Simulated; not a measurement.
# Collinear magnetic orders of CoCu2SnSe4, part 2 of 2

Does CoCu2SnSe4 prefer parallel or opposed moments?

Plane-wave spin-polarised DFT; first run at PBE with U = 2.1 eV on Co d and U = 3.6 eV on Cu d; each input names its own settings.

So far, largest site moment (μB): step 2 (run 1 (ferro +++)) 2.27; step 3 (order 2, typed as ferri +−−) 2.27; step 4 (start 3: antiferro q=(0,0,1/2) +−−++−) 2.25; step 5 (order 4, typed as antiferro q=(1/2,1/2,1/2) +−+−+−) 2.24; step 6 (run 5 (antiferro q=(0,1/2,0) +−+−−+)) 2.24.

**7. Order 6, typed as antiferro q=(1/2,1/2,1/2) +−−++−**

The shells start from the occupation matrices of the lowest run so far, in the hope that the orders share one orbital state.

The cell is doubled to 16 atoms to hold this order.

Contents of input.yaml:

```yaml
crystal:
  lattice:
    - [-5.709062, 5.709062, 11.424314]
    - [0.0, 0.0, 11.424314]
    - [0.0, 5.709062, 0.0]
  atoms:
    - { symbol: Co, position: [0.0, 0.5, 0.0], spin: 3.0 }
    - { symbol: Co, position: [0.5, 0.5, 0.0], spin: -3.0 }
    - { symbol: Cu, position: [0.0, 0.0, 0.0], spin: -1.0 }
    - { symbol: Cu, position: [0.5, 0.0, 0.0], spin: 1.0 }
    - { symbol: Cu, position: [0.0, 0.25, 0.5], spin: 1.0 }
    - { symbol: Cu, position: [0.5, 0.25, 0.5], spin: -1.0 }
    - { symbol: Sn, position: [0.5, 0.75, 0.5] }
    - { symbol: Sn, position: [0.0, 0.75, 0.5] }
    - { symbol: Se, position: [0.7297425, 0.154417, 0.505264] }
    - { symbol: Se, position: [0.2297425, 0.154417, 0.505264] }
    - { symbol: Se, position: [0.7649935, 0.350847, 0.964749] }
    - { symbol: Se, position: [0.2649935, 0.350847, 0.964749] }
    - { symbol: Se, position: [0.7702575, 0.613902, 0.494736] }
    - { symbol: Se, position: [0.2702575, 0.613902, 0.494736] }
    - { symbol: Se, position: [0.7350065, 0.880834, 0.035251] }
    - { symbol: Se, position: [0.2350065, 0.880834, 0.035251] }
magnetization:
  spin_polarized: true
kpoints:
  mp_grid: { grid: [3, 6, 6] }
hamiltonian:
  xc: pbe
  hubbard:
    occupation_matrices:
      a0_more:
        matrix:
          - [0.9889, 0.0, 0.0001, 0.0, 0.0]
          - [0.0, 0.9874, 0.0, 0.0, -0.0001]
          - [0.0001, 0.0, 0.9874, -0.0001, 0.0002]
          - [0.0, 0.0, -0.0001, 0.9818, 0.0062]
          - [0.0, -0.0001, 0.0002, 0.0062, 0.9858]
      a0_less:
        matrix:
          - [0.9769, 0.0059, -0.0003, -0.0001, -0.0003]
          - [0.0059, 0.2392, -0.0006, 0.0015, 0.0003]
          - [-0.0003, -0.0006, 0.2378, -0.0028, -0.006]
          - [-0.0001, 0.0015, -0.0028, 0.9552, -0.0487]
          - [-0.0003, 0.0003, -0.006, -0.0487, 0.2545]
      a1_more:
        matrix:
          - [0.9919, -0.0003, -0.0013, 0.0, 0.0]
          - [-0.0003, 0.983, 0.0, 0.0007, 0.0005]
          - [-0.0013, 0.0, 0.9833, 0.0, -0.0003]
          - [0.0, 0.0007, 0.0, 0.9871, -0.0048]
          - [0.0, 0.0005, -0.0003, -0.0048, 0.984]
      a1_less:
        matrix:
          - [0.9919, 0.0002, 0.0013, 0.0, -0.0001]
          - [0.0002, 0.9828, 0.0001, -0.0007, -0.0006]
          - [0.0013, 0.0001, 0.9829, 0.0, 0.0003]
          - [0.0, -0.0007, 0.0, 0.9869, -0.0055]
          - [-0.0001, -0.0006, 0.0003, -0.0055, 0.9839]
      a2_more:
        matrix:
          - [0.9847, 0.0002, 0.0002, 0.0, 0.0001]
          - [0.0002, 0.9841, 0.0005, 0.0004, -0.0001]
          - [0.0002, 0.0005, 0.9815, -0.0009, 0.0022]
          - [0.0, 0.0004, -0.0009, 0.9944, 0.0003]
          - [0.0001, -0.0001, 0.0022, 0.0003, 0.9863]
      a2_less:
        matrix:
          - [0.9851, -0.0001, -0.0001, 0.0, 0.0]
          - [-0.0001, 0.9791, -0.0004, -0.0003, 0.0]
          - [-0.0001, -0.0004, 0.982, 0.0007, -0.0017]
          - [0.0, -0.0003, 0.0007, 0.9934, 0.0013]
          - [0.0, 0.0, -0.0017, 0.0013, 0.9829]
    sites:
      - { site: 0, l: d, u_eff: 2.1, starting_ns: [{ spin: up, occupation_matrix: a0_more }, { spin: down, occupation_matrix: a0_less }] }
      - { site: 1, l: d, u_eff: 2.1, starting_ns: [{ spin: up, occupation_matrix: a0_less }, { spin: down, occupation_matrix: a0_more }] }
      - { site: 2, l: d, u_eff: 3.6, starting_ns: [{ spin: up, occupation_matrix: a1_less }, { spin: down, occupation_matrix: a1_more }] }
      - { site: 3, l: d, u_eff: 3.6, starting_ns: [{ spin: up, occupation_matrix: a1_more }, { spin: down, occupation_matrix: a1_less }] }
      - { site: 4, l: d, u_eff: 3.6, starting_ns: [{ spin: up, occupation_matrix: a2_more }, { spin: down, occupation_matrix: a2_less }] }
      - { site: 5, l: d, u_eff: 3.6, starting_ns: [{ spin: up, occupation_matrix: a2_less }, { spin: down, occupation_matrix: a2_more }] }
    projectors: ortho-atomic
scf:
  occupations: { method: fermi_dirac, width: 0.02 }
  lower_state_search: "off"
checkpoint:
  write: ground.run
  compress: false
  write_wavefunctions: false
  write_every: 100000
```

The run is started by

```console
> dft run input.yaml --threads 4 --pin off --max-ram 8192MiB --backend cpu --events-out ev --progress --plain --runs-dir out
```

Wall time 4 min (4 threads of Arm Neoverse V2, shared host); peak memory 4.9 GiB; 16 min of CPU time.

The run ends antiferromagnetic, with moments up to 2.24 μB; some typed moments fell under 0.15 μB, 3.81 meV an atom below the first run in free energy.

**8. Start 7: antiferro q=(1/2,1/2,1/2) +−+−+−**

An open shell under U can end in several orbital states, so this order is run again from the occupation matrices of the lowest run so far.

input.yaml: that of step 7 with these lines changed.

```diff
@@ -8,4 +8,4 @@
     - { symbol: Co, position: [0.5, 0.5, 0.0], spin: -3.0 }
-    - { symbol: Cu, position: [0.0, 0.0, 0.0], spin: -1.0 }
-    - { symbol: Cu, position: [0.5, 0.0, 0.0], spin: 1.0 }
+    - { symbol: Cu, position: [0.0, 0.0, 0.0], spin: 1.0 }
+    - { symbol: Cu, position: [0.5, 0.0, 0.0], spin: -1.0 }
     - { symbol: Cu, position: [0.0, 0.25, 0.5], spin: 1.0 }
@@ -75,4 +75,4 @@
       - { site: 1, l: d, u_eff: 2.1, starting_ns: [{ spin: up, occupation_matrix: a0_less }, { spin: down, occupation_matrix: a0_more }] }
-      - { site: 2, l: d, u_eff: 3.6, starting_ns: [{ spin: up, occupation_matrix: a1_less }, { spin: down, occupation_matrix: a1_more }] }
-      - { site: 3, l: d, u_eff: 3.6, starting_ns: [{ spin: up, occupation_matrix: a1_more }, { spin: down, occupation_matrix: a1_less }] }
+      - { site: 2, l: d, u_eff: 3.6, starting_ns: [{ spin: up, occupation_matrix: a1_more }, { spin: down, occupation_matrix: a1_less }] }
+      - { site: 3, l: d, u_eff: 3.6, starting_ns: [{ spin: up, occupation_matrix: a1_less }, { spin: down, occupation_matrix: a1_more }] }
       - { site: 4, l: d, u_eff: 3.6, starting_ns: [{ spin: up, occupation_matrix: a2_more }, { spin: down, occupation_matrix: a2_less }] }
```

It took 4 min on 4 threads; peak memory 4.9 GiB; 16 min of CPU time.

The run ends antiferromagnetic, with moments up to 2.24 μB; some typed moments fell under 0.15 μB, 3.81 meV an atom below the first run in free energy.

It ends on the same state as the earlier run of this order.

**9. Start 8: antiferro q=(0,0,1/2) +−−++−**

An open shell under U can end in several orbital states, so this order is run again from the occupation matrices of the lowest run so far.

input.yaml: that of step 8 with these lines changed.

```diff
@@ -2,22 +2,22 @@
   lattice:
-    - [-5.709062, 5.709062, 11.424314]
-    - [0.0, 0.0, 11.424314]
-    - [0.0, 5.709062, 0.0]
+    - [-2.854531, 2.854531, 5.712157]
+    - [2.854531, -2.854531, 5.712157]
+    - [5.709062, 5.709062, -11.424314]
   atoms:
-    - { symbol: Co, position: [0.0, 0.5, 0.0], spin: 3.0 }
-    - { symbol: Co, position: [0.5, 0.5, 0.0], spin: -3.0 }
-    - { symbol: Cu, position: [0.0, 0.0, 0.0], spin: 1.0 }
-    - { symbol: Cu, position: [0.5, 0.0, 0.0], spin: -1.0 }
-    - { symbol: Cu, position: [0.0, 0.25, 0.5], spin: 1.0 }
-    - { symbol: Cu, position: [0.5, 0.25, 0.5], spin: -1.0 }
-    - { symbol: Sn, position: [0.5, 0.75, 0.5] }
-    - { symbol: Sn, position: [0.0, 0.75, 0.5] }
[... 20 atom lines left out ...]
+    - { symbol: Se, position: [0.649153, 0.613902, 0.247368] }
+    - { symbol: Se, position: [0.649153, 0.613902, 0.747368] }
+    - { symbol: Se, position: [0.386098, 0.880834, 0.0176255] }
+    - { symbol: Se, position: [0.386098, 0.880834, 0.5176255] }
 magnetization:
@@ -25,3 +25,3 @@
 kpoints:
-  mp_grid: { grid: [3, 6, 6] }
+  mp_grid: { grid: [6, 6, 3] }
 hamiltonian:
@@ -75,4 +75,4 @@
       - { site: 1, l: d, u_eff: 2.1, starting_ns: [{ spin: up, occupation_matrix: a0_less }, { spin: down, occupation_matrix: a0_more }] }
-      - { site: 2, l: d, u_eff: 3.6, starting_ns: [{ spin: up, occupation_matrix: a1_more }, { spin: down, occupation_matrix: a1_less }] }
-      - { site: 3, l: d, u_eff: 3.6, starting_ns: [{ spin: up, occupation_matrix: a1_less }, { spin: down, occupation_matrix: a1_more }] }
+      - { site: 2, l: d, u_eff: 3.6, starting_ns: [{ spin: up, occupation_matrix: a1_less }, { spin: down, occupation_matrix: a1_more }] }
+      - { site: 3, l: d, u_eff: 3.6, starting_ns: [{ spin: up, occupation_matrix: a1_more }, { spin: down, occupation_matrix: a1_less }] }
       - { site: 4, l: d, u_eff: 3.6, starting_ns: [{ spin: up, occupation_matrix: a2_more }, { spin: down, occupation_matrix: a2_less }] }
```

The job ended after 4 min (4 threads; peak memory 4.9 GiB).

The run ends antiferromagnetic, with moments up to 2.25 μB; some typed moments fell under 0.15 μB, 2.08 meV an atom below the first run in free energy.

It ends on the same state as the earlier run of this order.

**10. Start 9: ferro +++**

The same order again, its shells started from the orbital state of the lowest run.

Contents of input.yaml:

```yaml
crystal:
  lattice:
    - [-2.854531, 2.854531, 5.712157]
    - [2.854531, -2.854531, 5.712157]
    - [2.854531, 2.854531, -5.712157]
  atoms:
    - { symbol: Co, position: [0.5, 0.5, 0.0], spin: 3.0 }
    - { symbol: Cu, position: [0.0, 0.0, 0.0], spin: 1.0 }
    - { symbol: Cu, position: [0.75, 0.25, 0.5], spin: 1.0 }
    - { symbol: Sn, position: [0.25, 0.75, 0.5] }
    - { symbol: Se, position: [0.119166, 0.154417, 0.505264] }
    - { symbol: Se, position: [0.845583, 0.350847, 0.964749] }
    - { symbol: Se, position: [0.649153, 0.613902, 0.494736] }
    - { symbol: Se, position: [0.386098, 0.880834, 0.035251] }
magnetization:
  spin_polarized: true
kpoints:
  mp_grid: { grid: [6, 6, 6] }
hamiltonian:
  xc: pbe
  hubbard:
    occupation_matrices:
      a0_more:
        matrix:
          - [0.9889, 0.0, 0.0001, 0.0, 0.0]
          - [0.0, 0.9874, 0.0, 0.0, -0.0001]
          - [0.0001, 0.0, 0.9874, -0.0001, 0.0002]
          - [0.0, 0.0, -0.0001, 0.9818, 0.0062]
          - [0.0, -0.0001, 0.0002, 0.0062, 0.9858]
      a0_less:
        matrix:
          - [0.9769, 0.0059, -0.0003, -0.0001, -0.0003]
          - [0.0059, 0.2392, -0.0006, 0.0015, 0.0003]
          - [-0.0003, -0.0006, 0.2378, -0.0028, -0.006]
          - [-0.0001, 0.0015, -0.0028, 0.9552, -0.0487]
          - [-0.0003, 0.0003, -0.006, -0.0487, 0.2545]
      a1_more:
        matrix:
          - [0.9919, -0.0003, -0.0013, 0.0, 0.0]
          - [-0.0003, 0.983, 0.0, 0.0007, 0.0005]
          - [-0.0013, 0.0, 0.9833, 0.0, -0.0003]
          - [0.0, 0.0007, 0.0, 0.9871, -0.0048]
          - [0.0, 0.0005, -0.0003, -0.0048, 0.984]
      a1_less:
        matrix:
          - [0.9919, 0.0002, 0.0013, 0.0, -0.0001]
          - [0.0002, 0.9828, 0.0001, -0.0007, -0.0006]
          - [0.0013, 0.0001, 0.9829, 0.0, 0.0003]
          - [0.0, -0.0007, 0.0, 0.9869, -0.0055]
          - [-0.0001, -0.0006, 0.0003, -0.0055, 0.9839]
      a2_more:
        matrix:
          - [0.9847, 0.0002, 0.0002, 0.0, 0.0001]
          - [0.0002, 0.9841, 0.0005, 0.0004, -0.0001]
          - [0.0002, 0.0005, 0.9815, -0.0009, 0.0022]
          - [0.0, 0.0004, -0.0009, 0.9944, 0.0003]
          - [0.0001, -0.0001, 0.0022, 0.0003, 0.9863]
      a2_less:
        matrix:
          - [0.9851, -0.0001, -0.0001, 0.0, 0.0]
          - [-0.0001, 0.9791, -0.0004, -0.0003, 0.0]
          - [-0.0001, -0.0004, 0.982, 0.0007, -0.0017]
          - [0.0, -0.0003, 0.0007, 0.9934, 0.0013]
          - [0.0, 0.0, -0.0017, 0.0013, 0.9829]
    sites:
      - { site: 0, l: d, u_eff: 2.1, starting_ns: [{ spin: up, occupation_matrix: a0_more }, { spin: down, occupation_matrix: a0_less }] }
      - { site: 1, l: d, u_eff: 3.6, starting_ns: [{ spin: up, occupation_matrix: a1_more }, { spin: down, occupation_matrix: a1_less }] }
      - { site: 2, l: d, u_eff: 3.6, starting_ns: [{ spin: up, occupation_matrix: a2_more }, { spin: down, occupation_matrix: a2_less }] }
    projectors: ortho-atomic
scf:
  occupations: { method: fermi_dirac, width: 0.02 }
  lower_state_search: "off"
checkpoint:
  write: ground.run
  compress: false
  write_wavefunctions: false
  write_every: 100000
```

Run time: 2.2 min. Hardware: 4 threads; peak memory 2.7 GiB.

The run ends ferromagnetic, with moments up to 2.27 μB; some typed moments fell under 0.15 μB.

It ends on the same state as the earlier run of this order.

**11. Ranking**

Lowest of the starts tried; no proof of the ground state; magnetic atoms are those with over 0.25 μB in the lowest state with moments; «order kept» is no where a typed moment turned over or fell under 0.15 μB. Ranking, by row:

| typed order | final state | order kept | energy over the lowest (meV an atom) | energy (meV a magnetic atom) | largest moment (μB) | net moment (μB a cell) | atoms |
| --- | --- | --- | --- | --- | --- | --- | --- |
| antiferro q=(0,1/2,0) +-+--+ | antiferromagnetic | no | 0 | 0 | 2.236 | 0 | 16 |
| antiferro q=(1/2,1/2,1/2) +-+-+- | antiferromagnetic | no | 0.941 | 7.527 | 2.24 | 0 | 16 |
| antiferro q=(1/2,1/2,1/2) +--++- | antiferromagnetic | no | 0.941 | 7.527 | 2.24 | 0 | 16 |
| antiferro q=(0,0,1/2) +--++- | antiferromagnetic | no | 2.676 | 21.41 | 2.253 | 0 | 16 |
| ferro +++ | ferromagnetic | no | 4.755 | 38.04 | 2.269 | 2.994 | 8 |
| ferri +-- | ferromagnetic | no | 4.755 | 38.04 | 2.269 | 2.994 | 8 |

**12. Results**

```
lowest state found                : antiferromagnetic (typed antiferro q=(0,1/2,0) +−+−−+)
largest site moment in that state : 2.24 μB
net moment a cell in that state   : 0 μB
next state                        : antiferromagnetic, 7.53 meV a magnetic atom higher
```

What this shows: Of the runs that finished, the antiferromagnetic state from the start «antiferro q=(0,1/2,0) +−+−−+» lies lowest, with moments up to 2.24 μB, 7.5 meV a magnetic atom below the next, another antiferromagnetic state.

What this leaves open: Only the starts of this study were tried, which is no proof of the ground state: further patterns and wavevectors are not in the ranking. The cell is a computed entry of a database, at its computed volume; whether it is the phase that this substance takes at low temperature was not checked, so the results belong to this structure alone. The program's own search for lower states was off in the run that this rests on.

[Logs and program files are shortened in this print: banners, set-up blocks, solver, clock and traceback lines can be left out without a mark of their own.]

[Logs are printed without paths, hosts, clocks, repeated set-up lines and the standing remarks that a program may print on its own settings, such as how far it seeks lower states.]

[Hosts, paths, dates, database ids (printed as entryN), source tags and the programs' standing remarks are cut or masked in the printed files.]

[Where a cell is said to come from a database of computed structures, the database is the Materials Project.]
